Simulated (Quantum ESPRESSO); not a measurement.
# PtSe2: valence-band photoemission, part 12 of 16

Aim: the valence spectrum of PtSe2 from He I to hard X-rays, and which orbitals make each feature.

From the literature, measured:
- Band energy, bulk type-II Dirac point on Gamma-A at kz = 0.37 c*, against Fermi level: -1.48 eV (ARPES; single crystal cleaved in situ; 20 K). “Experimental evidence of type-II Dirac fermions in PtSe2”, 2017, arxiv:1703.04242.

Quantum ESPRESSO 7.5; DFT, PBE, plane waves, ultrasoft GBRV pseudopotentials, scalar-relativistic (the session's first sound run).

So far. Step 10 (Another volume: self-consistent run): The run ends at a pressure of 1.67 GPa, with forces up to 0.086 eV/Å. Step 13 (Another volume: bands): Of the bands kept, 3 cross the Fermi level on this path.

The database entry behind the starting cell has ideal inner coordinates that were not refined, so it need not match the best structure at ambient conditions.

## 14. Other settings: self-consistent run: ecutrho = 320.0

This step: DFT, PBE, plane waves, ultrasoft GBRV pseudopotentials, scalar-relativistic; changed: ecutrho = 320.0 (Quantum ESPRESSO 7.5).

Some settings are changed to see whether the read-outs move.

Input file scf.in:

```
&control
  calculation = 'scf'
  prefix = 'pes'
  outdir = './tmp'
  pseudo_dir = './pp'
  tprnfor = .true.
  tstress = .true.
/
&system
  ibrav = 0
  nat = 3
  ntyp = 2
  ecutwfc = 40.0
  ecutrho = 320.0
  occupations = 'smearing'
  nbnd = 24
  smearing = 'fd'
  degauss = 0.00147
/
&electrons
  conv_thr = 1.8e-08
  mixing_beta = 0.5
  electron_maxstep = 120
/
ATOMIC_SPECIES
Pt 195.0840 pt_pbe_v1.4.uspp.F.UPF
Se 78.9710 se_pbe_v1.uspp.F.UPF
CELL_PARAMETERS angstrom
 3.724000000 0.000000000 0.000000000
 -1.862000000 3.225078604 0.000000000
 0.000000000 0.000000000 5.062000000
ATOMIC_POSITIONS crystal
Pt 0.000000000 0.000000000 0.000000000
Se 0.666666667 0.333333333 0.750000000
Se 0.333333333 0.666666667 0.250000000
K_POINTS automatic
12 12 6 0 0 0
```

Started as:

```bash
$ OMP_NUM_THREADS=1 mpirun -n 4 pw.x -nk 4 -in scf.in > scf.out
```

Output:

```text
[banner, memory and clock lines left out]
Program PWSCF v.7.5 starts

          URL

     Message from routine setup:
     using ibrav=0 with symmetry is DISCOURAGED, use correct ibrav instead

     G-vector sticks info

     bravais-lattice index     =            0
     lattice parameter (alat)  =       7.0373  a.u.
     unit-cell volume          =     410.2690 (a.u.)^3
     number of atoms/cell      =            3
     number of atomic types    =            2
     number of electrons       =        28.00
     number of Kohn-Sham states=           24
     kinetic-energy cutoff     =      40.0000  Ry
     charge density cutoff     =     320.0000  Ry
     scf convergence threshold =      1.8E-08
     mixing beta               =       0.5000
     number of iterations used =            8  plain     mixing
     Exchange-correlation= SLA  PW   PBE  PBE
                           (   1   4   3   4   0   0   0)

     celldm(1)=   7.037340  celldm(2)=   0.000000  celldm(3)=   0.000000
     celldm(4)=   0.000000  celldm(5)=   0.000000  celldm(6)=   0.000000

     crystal axes: (cart. coord. in units of alat)
               a(1) = (   1.000000   0.000000   0.000000 )
               a(2) = (  -0.500000   0.866025   0.000000 )
               a(3) = (   0.000000   0.000000   1.359291 )

     reciprocal axes: (cart. coord. in units 2 pi/alat)
               b(1) = (  1.000000  0.577350 -0.000000 )
               b(2) = (  0.000000  1.154701  0.000000 )
               b(3) = (  0.000000 -0.000000  0.735678 )

     PseudoPot. # 1 for Pt read from file:
     ./pp/pt_pbe_v1.4.uspp.F.UPF
     Pseudo is Ultrasoft + core correction, Zval = 16.0
     Generated by new atomic code, or converted to UPF format
     Using radial grid of  985 points,  6 beta functions with:
                l(1) =   0
                l(2) =   0
                l(3) =   1
                l(4) =   1
                l(5) =   2
                l(6) =   2
     Q(r) pseudized with  8 coefficients,  rinner =    1.300   1.300   1.300
                                                       1.300   1.300

     PseudoPot. # 2 for Se read from file:
     ./pp/se_pbe_v1.uspp.F.UPF
     Pseudo is Ultrasoft + core correction, Zval =  6.0
     Generated by new atomic code, or converted to UPF format
     Using radial grid of  877 points,  6 beta functions with:
                l(1) =   0
                l(2) =   0
                l(3) =   1
                l(4) =   1
                l(5) =   2
                l(6) =   2
     Q(r) pseudized with  8 coefficients,  rinner =    1.300   1.300   1.300
                                                       1.300   1.300

     atomic species   valence    mass     pseudopotential
     Pt               16.00   195.08400     Pt( 1.00)
     Se                6.00    78.97100     Se( 1.00)

     12 Sym. Ops., with inversion, found

   Cartesian axes

     site n.     atom                  positions (alat units)
         1        Pt     tau(   1) = (   0.0000000   0.0000000   0.0000000  )
         2        Se     tau(   2) = (   0.5000000   0.2886751   1.0194683  )
         3        Se     tau(   3) = (  -0.0000000   0.5773503   0.3398228  )

     number of k points=   100  Fermi-Dirac smearing, width (Ry)=  0.0015

     Number of k-points >= 100: set verbosity='high' to print them.

     Dense  grid:    39565 G-vectors     FFT dimensions: (  45,  45,  60)

     Smooth grid:    14013 G-vectors     FFT dimensions: (  30,  30,  40)

     Initial potential from superposition of free atoms

     starting charge      27.4998, renormalised to      28.0000

     negative rho (up, down):  1.851E-01 0.000E+00
     Starting wfcs are   20 randomized atomic wfcs +    4 random wfcs

     per-process dynamical memory:    56.9 Mb

     Self-consistent Calculation

     iteration #  1     ecut=    40.00 Ry     beta= 0.50
     Davidson diagonalization with overlap
     ethr =  1.00E-02,  avg # of iterations =  5.6

     negative rho (up, down):  1.710E-01 0.000E+00

     total energy              =    -296.98342712 Ry
     estimated scf accuracy    <       2.06728900 Ry

     iteration #  2     ecut=    40.00 Ry     beta= 0.50
     Davidson diagonalization with overlap
     ethr =  7.38E-03,  avg # of iterations =  2.0

     negative rho (up, down):  1.748E-01 0.000E+00

     total energy              =    -297.61133486 Ry
     estimated scf accuracy    <       2.79119534 Ry

     iteration #  3     ecut=    40.00 Ry     beta= 0.50
     Davidson diagonalization with overlap
     ethr =  7.38E-03,  avg # of iterations =  1.1

     negative rho (up, down):  1.737E-01 0.000E+00

     total energy              =    -297.97277434 Ry
     estimated scf accuracy    <       0.02773983 Ry

     iteration #  4     ecut=    40.00 Ry     beta= 0.50
     Davidson diagonalization with overlap
     ethr =  9.91E-05,  avg # of iterations =  3.8

     negative rho (up, down):  1.729E-01 0.000E+00

     total energy              =    -297.97855987 Ry
     estimated scf accuracy    <       0.00258953 Ry

     iteration #  5     ecut=    40.00 Ry     beta= 0.50
     Davidson diagonalization with overlap
     ethr =  9.25E-06,  avg # of iterations =  4.3

     negative rho (up, down):  1.730E-01 0.000E+00

     total energy              =    -297.97869465 Ry
     estimated scf accuracy    <       0.00010811 Ry

     iteration #  6     ecut=    40.00 Ry     beta= 0.50
     Davidson diagonalization with overlap
     ethr =  3.86E-07,  avg # of iterations =  5.0

     negative rho (up, down):  1.730E-01 0.000E+00

     total energy              =    -297.97877003 Ry
     estimated scf accuracy    <       0.00002422 Ry

     iteration #  7     ecut=    40.00 Ry     beta= 0.50
     Davidson diagonalization with overlap
     ethr =  8.65E-08,  avg # of iterations =  2.0

     negative rho (up, down):  1.731E-01 0.000E+00

     total energy              =    -297.97877556 Ry
     estimated scf accuracy    <       0.00000237 Ry

     iteration #  8     ecut=    40.00 Ry     beta= 0.50
     Davidson diagonalization with overlap
     ethr =  8.47E-09,  avg # of iterations =  3.8

     negative rho (up, down):  1.731E-01 0.000E+00

     total energy              =    -297.97877656 Ry
     estimated scf accuracy    <       0.00000020 Ry

     iteration #  9     ecut=    40.00 Ry     beta= 0.50
     Davidson diagonalization with overlap
     ethr =  7.22E-10,  avg # of iterations =  3.4

     negative rho (up, down):  1.731E-01 0.000E+00

     total energy              =    -297.97877663 Ry
     estimated scf accuracy    <       0.00000002 Ry

     iteration # 10     ecut=    40.00 Ry     beta= 0.50
     Davidson diagonalization with overlap
     ethr =  6.96E-11,  avg # of iterations =  2.9

     negative rho (up, down):  1.731E-01 0.000E+00

     End of self-consistent calculation

     Number of k-points >= 100: set verbosity='high' to print the bands.

     the Fermi energy is    11.2990 ev

!    total energy              =    -297.97877664 Ry
     estimated scf accuracy    <          4.3E-10 Ry
     smearing contrib. (-TS)   =      -0.00008553 Ry
     internal energy E=F+TS    =    -297.97869111 Ry

     The total energy is F=E-TS. E is the sum of the following terms:
     one-electron contribution =     -90.31244160 Ry
     hartree contribution      =      60.57023023 Ry
     xc contribution           =    -116.37256474 Ry
     ewald contribution        =    -151.86391500 Ry

     convergence has been achieved in  10 iterations

     negative rho (up, down):  1.731E-01 0.000E+00

     Forces acting on atoms (cartesian axes, Ry/au):

     atom    1 type  1   force =     0.00000000   -0.00000000    0.00000000
     atom    2 type  2   force =     0.00000000    0.00000000   -0.02166694
     atom    3 type  2   force =     0.00000000    0.00000000    0.02166694

     Total force =     0.030642     Total SCF correction =     0.000025

     Computing stress (Cartesian axis) and pressure

     negative rho (up, down):  1.731E-01 0.000E+00
          total   stress  (Ry/bohr**3)                   (kbar)     P=       68.71
   0.00051131  -0.00000000   0.00000000           75.22       -0.00        0.00
   0.00000000   0.00051131   0.00000000            0.00       75.22        0.00
   0.00000000   0.00000000   0.00037867            0.00        0.00       55.70

     XML data file, charge density, pseudopotentials, collected wavefunctions

                                        0.00s GPU  (    1138 calls)
```

Run time: 19 s. Hardware: 4 MPI ranks of Arm Neoverse V2, shared host.

This step gave:

```yaml
free_energy: -4054.2078 eV
fermi_energy: 11.30 eV
pressure: 6.871 GPa
```

Against step 2 (now other density grid), the free energy moves by -0.1 meV an atom. The total energy is settled to 1 meV an atom between these two settings.

[end of part 12 of 16]

[Logs are printed without paths, hosts, clocks, repeated set-up lines and the standing remarks that a program may print on its own settings, such as how far it seeks lower states.]

[Hosts, paths, dates, database ids (printed as entryN), source tags and the programs' standing remarks are cut or masked in the printed files.]

[Maps of the electrostatic potential energy from the unnamed code leave out the sawtooth potential of an applied field or a dipole correction, so their vacuum need not be flat; work functions include it.]

[Peak lists hold at most the 14 tallest peaks of each spectrum; further lines can be left out.]
